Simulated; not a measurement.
# MgB2 (P6/mmm): coupling and resistivity by level of theory

How much do the functional and the lattice constant change phonon scattering in MgB2 (P6/mmm)? The first relaxation steps of the session are not shown, so no cell shown is the starting entry, unless a step says so.

Program: an electronic-structure code. Level of theory: DFT PBE, scalar-relativistic, plane waves, PAW; PAW set soft_1, in the first sound run; inputs show where later runs differ. Results are calculated unless marked as measured.

**What experiment says.**

“Heat Capacity of MgB2: Evidence for Moderately Strong Coupling Behavior” (2001, arxiv:cond-mat/0102432) reports for MgB2, by relaxation calorimetry in 9 T field (phase-pure sintered polycrystalline pellet; superconductivity not completely suppressed at 9 T): Sommerfeld coefficient γ (linear heat capacity term from cP/T versus T^2 at 9 T) 3.1 ± 0.1 mJ/(mol K²).

### Step 1. The cell after earlier relaxation steps

It takes space group P6/mmm (No. 191, hexagonal). Conventional cell: a = 3.078 Å, b = 3.078 Å, c = 3.514 Å, α = 90.00°, β = 90.00°, γ = 120.00°. Mg has 12 B at 2.50 Å nearest. Nearest to B lie 3 B at 1.78 Å and 6 Mg at 2.50 Å. Farther neighbours are not listed.

As a file:

```cif
data_structure
_symmetry_space_group_name_H-M 'P6/mmm'
_symmetry_Int_Tables_number 191
_cell_length_a 3.0784
_cell_length_b 3.0784
_cell_length_c 3.5139
_cell_angle_alpha 90.000
_cell_angle_beta 90.000
_cell_angle_gamma 120.000
_cell_volume 28.84
loop_
_atom_site_label
_atom_site_type_symbol
_atom_site_symmetry_multiplicity
_atom_site_Wyckoff_symbol
_atom_site_fract_x
_atom_site_fract_y
_atom_site_fract_z
_atom_site_occupancy
Mg1 Mg 1 a 0.00000 0.00000 0.00000 1
B1 B 2 d 0.33333 0.66667 0.50000 1
```

### Step 2. Relaxing tightly for phonons

Phonons are second derivatives about the minimum, so the remaining forces must be small: the thresholds are tightened. Earlier relaxation steps are not shown.

The input, input.yaml:

```yaml
crystal:
  lattice:
    - [3.0783845877, 0.0, 0.0]
    - [-1.5391922939, 2.6659592556, 0.0]
    - [0.0, 0.0, 3.5139457496]
  atoms:
    - { symbol: Mg, position: [0.0, 0.0, 0.0] }
    - { symbol: B, position: [0.3333333333, 0.6666666667, 0.5] }
    - { symbol: B, position: [0.6666666667, 0.3333333333, 0.5] }
kpoints:
  mp_grid: { grid: [12, 12, 8] }
hamiltonian:
  xc: pbe
  pseudopotentials: { kind: paw, paw: { folder: soft_1 } }
scf:
  occupations: { method: methfessel_paxton, width: 0.2 }
output:
  forces: true
  stress: true
  eigenvalues: true
relax:
  adjacent_minimum: "off"
  f_tol: 0.001
  max_steps: 60
  cell: { stress_tol: 0.01 }
```

Command:

```sh
$ dft run input.yaml --threads 16 --pin off --max-ram 92160MiB --backend cuda --events-out ev --progress --plain --runs-dir out --max-vram 78GiB
```

Numbers of over 12 decimals in the logs are rounded to 6 here.

The program printed:

```text
[the first part of the log is left out]
  E_vxc        = -112.401483  (∫ρ·V_xc dr)
  E_paw        = -456.756420  (= ΣΔE_a)
  E_vpaw       = -47.531196  (= ΣTr[D̂ρ^β])
  E_aug_tail   = -0.000172  (compensation charges beyond the density's cutoff)
  E_ewald      = -1007.139770
  E_smearing   = -0.001444  (= −TS)
  E_closure    = -0.000000  (closes the sum)
  Σ components = -2236.022292   (vs F -2236.022292, Δ=0.00e0)
--- Forces (eV/Å), atoms counted from 1 ---
  atom   1  Mg     0.00000000     0.00000000     0.00000000
  atom   2  B     -0.00000000    -0.00000000     0.00000000
  atom   3  B      0.00000000     0.00000000     0.00000000
  max |Σ_I F_I| component: 9.25e-18 eV/Å
--- Stress (GPa, compression-positive) ---
       -0.005517      -0.000000       0.000000
       -0.000000      -0.005517       0.000000
        0.000000       0.000000       0.004174
  P = ⅓ Tr σ = -0.0023 GPa (-0.023 kbar)
--- Band table (eV; the first three rows and the last of 95) ---
  k-point 0: bands = ["-65.9013", "-32.6498", "-32.6498", "-32.6352", "-3.1906", "6.3205", "9.6265", "9.6265", "10.9344", "15.5890", "15.5890", "17.3902"]
  k-point 1: bands = ["-65.9012", "-32.6497", "-32.6497", "-32.6364", "-3.0550", "5.3520", "9.6778", "9.6778", "12.2197", "15.6335", "15.6335", "17.3667"]
  k-point 2: bands = ["-65.9011", "-32.6495", "-32.6495", "-32.6391", "-2.6752", "3.7311", "9.8069", "9.8069", "14.7801", "15.7465", "15.7465", "17.3101"]
  k-point 94: bands = ["-65.8971", "-32.6771", "-32.6771", "-32.6354", "2.8839", "2.8839", "4.0762", "7.2506", "7.2506", "12.8538", "20.9509", "21.2089"]
--- Relaxed structure (2 steps of the walk, 2 accepted, 1 SCFs on fresh bases) ---
  F+E_penalty+E_count = -2236.02229226 eV   max|allowed force component| = 1.850e-16 eV/Å   (the final SCF, on the basis selected at the relaxed cell)
  cell:  # Å, volume = 28.8405 Å³
    - [3.078140, 2.8865283023203147e-11, 0.0]
    - [-1.539070, 2.665748, 0.0]
    - [0.0, 0.0, 3.514760]
  atoms:
    - { symbol: Mg, position: [0, 0, 0.0] }
    - { symbol: B, position: [0.333333, 0.666667, 0.5] }
    - { symbol: B, position: [0.666667, 0.333333, 0.5] }
```

It took 2 s on 1 × NVIDIA GB200 with 16 threads of Arm Neoverse V2, shared host; peak memory 0.98 GiB.

Little changed from the start: no atom moved by 0.005 Å and no cell edge by 0.1 %.

Numbers from this step:

```
pressure          : -0.002287 GPa
volume per atom   : 9.614 Å³/atom
metallic on mesh  : yes
gap on the k-mesh : 0 eV
```

The largest force is now zero by symmetry and the largest stress component 0.0055 GPa.

### Step 3. Tight relaxation (LDA, PAW)

The cell is relaxed at this level, with tight thresholds.

This step: DFT LDA, scalar-relativistic, plane waves, PAW; PAW set soft_1.

Changes to input.yaml since step 2:

```diff
@@ -12,4 +12,4 @@
 hamiltonian:
-  xc: pbe
-  pseudopotentials: { kind: paw, paw: { folder: soft_1 } }
+  xc: lda
+  pseudopotentials: { kind: paw, paw: { folder: soft_1 }, xc_functional: pbe }
 scf:
```

The program printed:

```text
[the first part of the log is left out]
  E_paw        = -423.438931  (= ΣΔE_a)
  E_vpaw       = -48.807740  (= ΣTr[D̂ρ^β])
  E_aug_tail   = -0.000115  (compensation charges beyond the density's cutoff)
  E_ewald      = -1022.700862
  E_core_change = 0.242148  (= ΣΔE_core)
  E_smearing   = -0.000524  (= −TS)
  E_closure    = 0.000000  (closes the sum)
  Σ components = -2201.599177   (vs F -2201.599177, Δ=0.00e0)
[...]
--- Stress (GPa, compression-positive) ---
       -0.000618       0.000000       0.000000
       -0.000000      -0.000618       0.000000
        0.000000       0.000000      -0.000988
  P = ⅓ Tr σ = -0.0007 GPa (-0.007 kbar)
--- Band table (eV; the first three rows and the last of 95) ---
[...]
--- Relaxed structure (6 steps of the walk, 6 accepted, 2 SCFs on fresh bases) ---
[...]
cell:  # Å, volume = 27.5474 Å³
    - [3.039825, 2.8505982734348453e-11, 0.0]
    - [-1.519913, 2.632566, 0.0]
    - [0.0, 0.0, 3.442332]
  atoms:
    - { symbol: Mg, position: [0, 0, 0.0] }
    - { symbol: B, position: [0.333333, 0.666667, 0.500000] }
    - { symbol: B, position: [0.666667, 0.333333, 0.500000] }
```

Run time: 4.1 s. Hardware: 1 × NVIDIA GB200 with 16 threads; peak memory 0.98 GiB; 13 s of CPU time.

The steps of the relaxation:

| step | energy less that of the first step (eV) | largest force component (eV/Å) | pressure (GPa) | volume (Å³) |
| --- | --- | --- | --- | --- |
| 1 | 0.0000 | 0.0000 | -6.62 | 28.84 |
| 2 | -0.0248 | 0.0000 | -2.33 | 27.96 |
| 3 | -0.0281 | 0.0000 | 0.18 | 27.53 |
| 4 | -0.0281 | 0.0000 | 0.00 | 27.55 |
| 5 | -0.0281 | 0.0000 | 0.00 | 27.55 |
| 6 | -0.0273 | 0.0000 | -0.04 | 27.55 |
| 7 | -0.0273 | 0.0000 | 0.00 | 27.55 |
| 8 | -0.0273 | 0.0000 | 0.00 | 27.55 |

The log counts 2 steps on a newly chosen plane-wave basis, not all of them marked here; energy and pressure can jump at such steps.

| conventional cell, symmetrised | before | after | change |
| --- | --- | --- | --- |
| a (Å) | 3.078 | 3.040 | -1.3 % |
| b (Å) | 3.078 | 3.040 | -1.3 % |
| c (Å) | 3.514 | 3.442 | -2.0 % |
| volume (Å³/atom) | 9.61 | 9.18 | -4.5 % |

The relaxed structure:

```cif
data_structure
_symmetry_space_group_name_H-M 'P 1'
_symmetry_Int_Tables_number 1
_cell_length_a 3.0398
_cell_length_b 3.0398
_cell_length_c 3.4423
_cell_angle_alpha 90.000
_cell_angle_beta 90.000
_cell_angle_gamma 120.000
_cell_volume 27.55
loop_
_atom_site_label
_atom_site_type_symbol
_atom_site_fract_x
_atom_site_fract_y
_atom_site_fract_z
_atom_site_occupancy
Mg1 Mg 0.00000 0.00000 0.00000 1
B2 B 0.33333 0.66667 0.50000 1
B3 B 0.66667 0.33333 0.50000 1
```

Numbers from this step:

```
pressure        : -7.41e-4 GPa
volume per atom : 9.182 Å³/atom
```

The largest force is now zero by symmetry and the largest stress component 9.9e-4 GPa, small enough for phonons.

(Part 1 of 5 ends here.)

[Logs are printed without paths, hosts, clocks, repeated set-up lines and the standing remarks that a program may print on its own settings, such as how far it seeks lower states.]

[Hosts, paths, dates, database ids (printed as entryN), source tags and the programs' standing remarks are cut or masked in the printed files.]
